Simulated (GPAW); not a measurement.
# How TiSe2 absorbs and reflects light

Aim: the dielectric function of TiSe2, and the optical constants that follow from it. The cell comes from an older database entry, whose edges can differ from later determinations, mostly by under a per cent.

Calculated with GPAW 26.7.0; DFT, PBE, plane-wave PAW (GPAW data sets), scalar-relativistic, RPA, optical limit.

Most raw output is cut from this account.

## Step 1: The starting structure

Symmetry: P-3m1, No. 164, trigonal system. The conventional cell has a = 3.536 Å, b = 3.536 Å, c = 6.004 Å, α = 90.00°, β = 90.00°, γ = 120.00°. Se has 3 Ti at 2.55 Å nearest. Ti has 6 Se at 2.55 Å nearest. Farther neighbours and most contacts between anions are not listed.

## Step 2: Ground state

The self-consistent density comes first; it also tells whether there is a gap, which decides the occupations and the need for a Drude term.

This step: DFT, PBE, plane-wave PAW (GPAW data sets), scalar-relativistic, ground state (GPAW 26.7.0).

Input file gs.py:

```python
from ase import Atoms
from ase.dft.bandgap import bandgap
from gpaw import GPAW, PW, FermiDirac

atoms = Atoms(['Se', 'Se', 'Ti'],
              cell=[[3.536000000000, 0.000000000000, 0.000000000000],
                    [-1.768000000000, 3.062265827800, 0.000000000000],
                    [0.000000000000, 0.000000000000, 6.004000000000]],
              scaled_positions=[[0.666666666700, 0.333333333300, 0.744800000000],
                                [0.333333333300, 0.666666666700, 0.255200000000],
                                [0.000000000000, 0.000000000000, 0.000000000000]],
              pbc=[True, True, True])
atoms.calc = GPAW(mode=PW(500), xc='PBE', kpts={'size': (9, 9, 4), 'gamma': True},
                  occupations=FermiDirac(0.05), maxiter=150, txt='gs.txt')
print('energy (eV)', atoms.get_potential_energy())
print('Fermi level (eV)', atoms.calc.get_fermi_level())
print('valence electrons', atoms.calc.get_number_of_electrons())
print('gap (eV)', bandgap(atoms.calc, output=None)[0])
print('direct gap (eV)', bandgap(atoms.calc, direct=True, output=None)[0])
atoms.calc.write('gs.gpw')
```

Started as:

```
> OMP_NUM_THREADS=1 python gs.py
```

Run time: 20 s. Hardware: 1 thread of Arm Neoverse V1, shared host; peak memory 0.17 GiB.

This step gave:

```
energy       : -16.97 eV
Fermi energy : 6.357 eV
electrons    : 24
```

There are states at the Fermi level within the smearing, so the occupations stay smeared and the carriers get a Drude term.

## Step 3: Bands for the response

At the fixed density, many empty bands are solved on the mesh of the response, since the spectrum sums over them.

This step: DFT, PBE, plane-wave PAW (GPAW data sets), scalar-relativistic, bands at fixed density (GPAW 26.7.0).

Input file nscf.py:

```python
from ase.dft.bandgap import bandgap
from gpaw import GPAW, FermiDirac

calc = GPAW('gs.gpw').fixed_density(kpts={'size': (12, 12, 5), 'gamma': True}, nbands=49, convergence={'bands': 43},
                                    occupations=FermiDirac(0.05), txt='nscf.txt')
print('gap (eV)', bandgap(calc, output=None)[0])
print('direct gap (eV)', bandgap(calc, direct=True, output=None)[0])
print('top band over the Fermi level (eV)', min(calc.get_eigenvalues(kpt=k)[42] for k in range(len(calc.get_ibz_k_points()))) - calc.get_fermi_level())
calc.write('full.gpw', mode='all')
```

Started as:

```
> OMP_NUM_THREADS=1 python nscf.py
```

It took 1.9 min on 1 thread; peak memory 0.29 GiB.

## Step 4: Dielectric function, RPA

Local fields let the induced charge screen the field inside the cell, which as a rule lowers ε, most along directions where the density is uneven.

This step: DFT, PBE, plane-wave PAW (GPAW data sets), scalar-relativistic, RPA, optical limit (GPAW 26.7.0).

Input file df.py:

```python
from gpaw.response.df import DielectricFunction

df = DielectricFunction('full.gpw', frequencies={'type': 'nonlinear', 'domega0': 0.03, 'omega2': 8},
                        ecut=50,
                        eta=0.15,
                        nbands=43,
                        rate=0.05,
                        txt='df.txt')
for direction in ['x', 'z']:
    df.get_dielectric_function(xc='RPA', direction=direction, filename=f'df_{direction}.csv')
```

Started as:

```
> OMP_NUM_THREADS=1 python df.py
```

The job ended after 22 s (1 thread; peak memory 0.28 GiB).

Some rows of df_x.csv (energy; Re and Im without local fields; Re and Im with them):

```text
0.000000, 1107.787713, 0.000000, 1106.830422, 0.000000
0.429336, 18.456124, 10.013827, 17.402548, 9.816435
0.878195, 18.635397, 22.722026, 17.799137, 21.990063
1.347938, 5.452296, 25.589905, 5.692761, 24.990695
1.840057, 0.852229, 10.992120, 0.627270, 11.105792
2.356191, 3.740013, 8.015643, 3.067818, 8.022812
2.898142, 4.729978, 8.735736, 4.060818, 8.446568
3.467895, 3.674509, 9.985487, 3.218894, 9.336974
4.067647, 1.259554, 10.199945, 1.329572, 9.433198
4.699832, -1.216392, 7.856971, -1.054368, 7.734553
5.367152, -1.092646, 5.274268, -1.221198, 5.290195
6.072622, -1.361023, 3.326320, -1.683791, 3.321393
6.819608, 0.700334, 2.087003, 0.282125, 2.054056
7.611886, 2.394550, 2.956869, 1.732547, 2.757422
8.453705, 1.970536, 4.629220, 1.271378, 3.877844
9.349861, -0.189501, 5.468073, -0.260851, 4.493206
10.305790, -0.374628, 3.577142, -0.528289, 2.579739
11.327680, -1.316976, 3.284461, -0.599688, 2.462956
12.422601, -1.083064, 2.062466, -0.595852, 1.684305
13.598673, -1.023732, 1.759937, -0.393239, 1.507527
```

The Im ε has structure finer than the step of the table below, so its rows give means over 0.5 eV, whole bins alone (the curve runs from 0.305 to 14.0 eV). Peaks (eV: height): E ∥ x 1.25: 25.8; E ∥ z 0.59: 4.85, 1.14: 5.71, 3.34: 5.31, 5.03: 5.33, 8.45: 7.02.

Sum at mesh points, not converged in k. The Im ε by photon energy; means over each step:

```
photon energy (eV)  E ∥ x  E ∥ z
               1.0   23.5   4.91
               1.5   20.3   5.10
               2.0   10.1   4.29
               2.5   8.12   3.59
               3.0   8.66   4.36
               3.5   9.45   4.87
               4.0   9.30   4.75
               4.5   8.34   4.95
               5.0   6.52   5.18
               5.5   5.14   4.68
               6.0   3.73   3.84
               6.5   2.41   3.74
               7.0   2.16   3.53
               7.5   2.49   3.86
               8.0   3.52   5.02
               8.5   4.02   6.61
               9.0   4.24   5.68
               9.5   3.98   4.48
              10.0   2.92   3.07
              10.5   2.64   2.97
              11.0   2.57   2.86
              11.5   2.31   2.59
              12.0   1.97   2.22
              12.5   1.66   2.02
              13.0   1.68   2.07
              13.5   1.54   1.99
```

Values under 1 per cm are given as 1; sum at mesh points, not converged in k. Table of absorption coefficient by photon energy:

```
photon energy (eV)  E ∥ x (1/cm)  E ∥ z (1/cm)
             0.492         55174         33585
             1.010         2.4e5         81863
             1.486         5.0e5         1.5e5
             1.985         4.1e5         1.6e5
             2.508         4.0e5         1.7e5
             3.018         4.9e5         2.5e5
             3.510         6.5e5         3.6e5
             3.980         7.9e5         4.1e5
             4.516         9.5e5         4.9e5
             4.981         1.0e6         6.0e5
             5.515         1.0e6         6.8e5
             6.021         1.0e6         6.5e5
             6.494         8.3e5         6.7e5
             6.985         6.4e5         6.7e5
             7.496         6.1e5         6.8e5
             8.026         8.7e5         9.3e5
             8.516         1.0e6         1.5e6
             9.023         1.3e6         1.6e6
             9.483         1.5e6         1.7e6
            10.026         1.4e6         1.4e6
            10.519         1.3e6         1.4e6
            11.029         1.4e6         1.4e6
            11.479         1.5e6         1.5e6
            12.023         1.4e6         1.4e6
            12.504         1.3e6         1.4e6
            13.000         1.4e6         1.4e6
            13.512         1.4e6         1.5e6
```

The reflectivity at normal incidence has structure finer than the step of the table below, so its rows give means over 0.5 eV, whole bins alone (the curve runs from 0.305 to 14.0 eV). Peaks (eV: height): E ∥ x 1.49: 55.2, 5.97: 41.3, 9.62: 34.1; E ∥ z 1.08: 29.4, 3.30: 25.5, 6.55: 19.9, 9.55: 38.1, 11.63: 29.1, 13.77: 27.8.

Sum at mesh points, not converged in k. Table of reflectivity at normal incidence by photon energy; means over each step:

```csv
photon energy (eV),E ∥ x (%),E ∥ z (%)
1.0,51.7,28.5
1.5,53.0,26.0
2.0,39.6,23.4
2.5,32.8,21.7
3.0,33.8,23.9
3.5,36.4,23.8
4.0,38.1,23.3
4.5,40.3,23.7
5.0,40.5,24.4
5.5,38.2,23.1
6.0,39.3,19.7
6.5,27.8,19.0
7.0,15.5,18.1
7.5,13.7,19.5
8.0,18.9,23.7
8.5,22.6,31.3
9.0,26.5,33.6
9.5,32.2,36.9
10.0,30.0,31.1
10.5,26.7,26.6
11.0,27.5,26.9
11.5,29.2,28.6
12.0,29.1,26.3
12.5,27.1,24.8
13.0,24.4,23.0
13.5,25.2,26.3
```

Sum at mesh points, not converged in k. Table of Im ε, E ∥ x by photon energy; read off at these points:

```
photon energy (eV)  without local fields  with local fields
             0.500                  11.1               10.8
             0.750                  22.8               22.1
             1.000                  23.5               22.5
             1.212                  26.7               25.7
             1.250                  26.6               25.8
             1.500                  21.7               21.6
             1.750                  12.1               12.3
             2.000                  9.77               9.90
             2.250                  8.44               8.56
             2.500                  7.96               7.84
             2.750                  8.85               8.61
             3.000                  8.81               8.46
             3.250                  9.87               9.28
             3.500                  10.0               9.36
             3.636                  10.3               9.57
             3.750                  10.0               9.37
             4.000                  10.2               9.40
             4.250                  9.70               9.17
             4.500                  8.53               8.24
             4.750                  7.55               7.45
             5.000                  6.59               6.60
             5.250                  5.53               5.56
             5.500                  5.22               5.25
             5.750                  4.67               4.69
             6.000                  3.68               3.69
             6.250                  2.78               2.73
             6.500                  2.52               2.47
             6.750                  2.08               2.05
             7.000                  2.24               2.18
             7.250                  2.32               2.23
             7.500                  2.58               2.43
             7.750                  3.20               2.94
             8.000                  4.00               3.59
             8.250                  4.43               3.86
             8.500                  4.75               3.97
             8.750                  5.14               4.31
             9.000                  5.12               4.22
             9.250                  5.40               4.35
             9.284                  5.52               4.47
             9.500                  4.89               4.06
             9.750                  3.84               3.12
            10.000                  3.88               2.98
            10.250                  3.61               2.64
            10.500                  3.83               2.64
            10.750                  3.85               2.68
            11.000                  3.67               2.57
            11.250                  3.36               2.48
            11.500                  2.95               2.32
            11.750                  2.67               2.12
            12.000                  2.38               1.96
            12.250                  2.22               1.83
            12.500                  2.02               1.61
            12.750                  2.11               1.62
            13.000                  2.15               1.74
            13.250                  1.89               1.61
            13.500                  1.81               1.55
            13.750                  1.70               1.46
```

Sum at mesh points, not converged in k. The loss function −Im 1/ε at q → 0 by energy loss; read off at these points:

```
energy loss (eV)   E ∥ x   E ∥ z
            0.50  0.0178  0.0392
            0.75  0.0219  0.0455
            1.00  0.0277  0.0455
            1.25  0.0341  0.0635
            1.50  0.0463  0.0796
            1.75  0.0815  0.0780
            2.00  0.0982  0.0794
            2.25   0.108  0.0919
            2.50   0.103  0.0745
            2.75  0.0931  0.0746
            3.00  0.0943  0.0766
            3.25  0.0897  0.0861
            3.50  0.0957   0.109
            3.75   0.101   0.106
            4.00   0.103   0.107
            4.25   0.109   0.118
            4.50   0.121   0.115
            4.75   0.131   0.129
            5.00   0.145   0.132
            5.25   0.169   0.150
            5.50   0.180   0.175
            5.75   0.195   0.185
            6.00   0.218   0.202
            6.25   0.314   0.192
            6.50   0.383   0.172
            6.75   0.486   0.188
            7.00   0.422   0.190
            7.25   0.375   0.163
            7.50   0.280   0.153
            7.75   0.247   0.145
            8.00   0.224   0.135
            8.25   0.231   0.130
            8.50   0.229   0.135
            8.75   0.223   0.162
            9.00   0.236   0.175
            9.25   0.229   0.187
            9.50   0.238   0.201
            9.75   0.294   0.262
           10.00   0.320   0.303
           10.25   0.359   0.346
           10.50   0.373   0.327
           10.75   0.362   0.336
           11.00   0.378   0.345
           11.25   0.382   0.345
           11.50   0.396   0.364
           11.75   0.430   0.411
           12.00   0.456   0.433
           12.25   0.492   0.448
           12.50   0.560   0.476
           12.75   0.593   0.507
           13.00   0.555   0.478
           13.25   0.580   0.456
           13.50   0.607   0.479
           13.75   0.647   0.503
```

From ε follow the optical constants at some laser and lamp lines:

| wavelength (nm) | n x | k x | R (%) x | 1/α x | n z | k z | R (%) z | 1/α z |
| --- | --- | --- | --- | --- | --- | --- | --- | --- |
| 1064 | 4.54 | 2.800 | 52.9 | 30 nm | 2.97 | 0.954 | 28.8 | 89 nm |
| 800 | 2.97 | 3.239 | 54.8 | 20 nm | 2.62 | 0.986 | 25.5 | 65 nm |
| 532 | 2.40 | 1.690 | 33.4 | 25 nm | 2.42 | 0.748 | 21.0 | 57 nm |
| 405 | 2.64 | 1.630 | 33.6 | 20 nm | 2.61 | 0.845 | 24.1 | 38 nm |
| 308 | 2.36 | 1.999 | 38.2 | 12 nm | 2.38 | 1.034 | 23.8 | 24 nm |
| 248 | 1.63 | 2.025 | 40.8 | 9.7 nm | 2.21 | 1.194 | 24.6 | 17 nm |
| 193 | 0.99 | 1.294 | 29.7 | 12 nm | 1.95 | 0.970 | 19.1 | 16 nm |

In reflection the computed colour is grey: x = 0.324, y = 0.329, luminous reflectivity 29 %.

## Step 5: Outcome

At this level (PBE, RPA) TiSe2 is a metal. The mesh is too coarse to trust the carriers' weight, the reflectivity or the colour to better than tens of per cent. In reflection the computed colour is grey: x = 0.324, y = 0.329, luminous reflectivity 29 %. The carriers' damping of 0.05 eV is typed, not computed; it shapes the response at the lowest energies. The run has no spin polarisation; magnetic order or correlation, untested here, could change the spectrum. In this version of GPAW the matrix elements of the optical limit are incomplete, which can lower ε − 1 by up to a tenth where first-row anions or d states rule, and shift it by more in d metals. GPAW's carrier term has the form −ωp²/(ω + i·rate)², which damps like twice the rate and fails at low energy, so the curves leave the lowest energies out. The sum runs over mesh points 0.21 Å⁻¹ apart with no interpolation, so peaks are partly noise of the mesh, and the Drude plasma energy, a sum over the Fermi surface, isn't converged.

[Machine, clock and banner lines and Python warnings are left out of the logs.]

[Logs are printed without paths, hosts, clocks, repeated set-up lines and the standing remarks that a program may print on its own settings, such as how far it seeks lower states.]

[Hosts, paths, dates, database ids (printed as entryN), source tags and the programs' standing remarks are cut or masked in the printed files.]
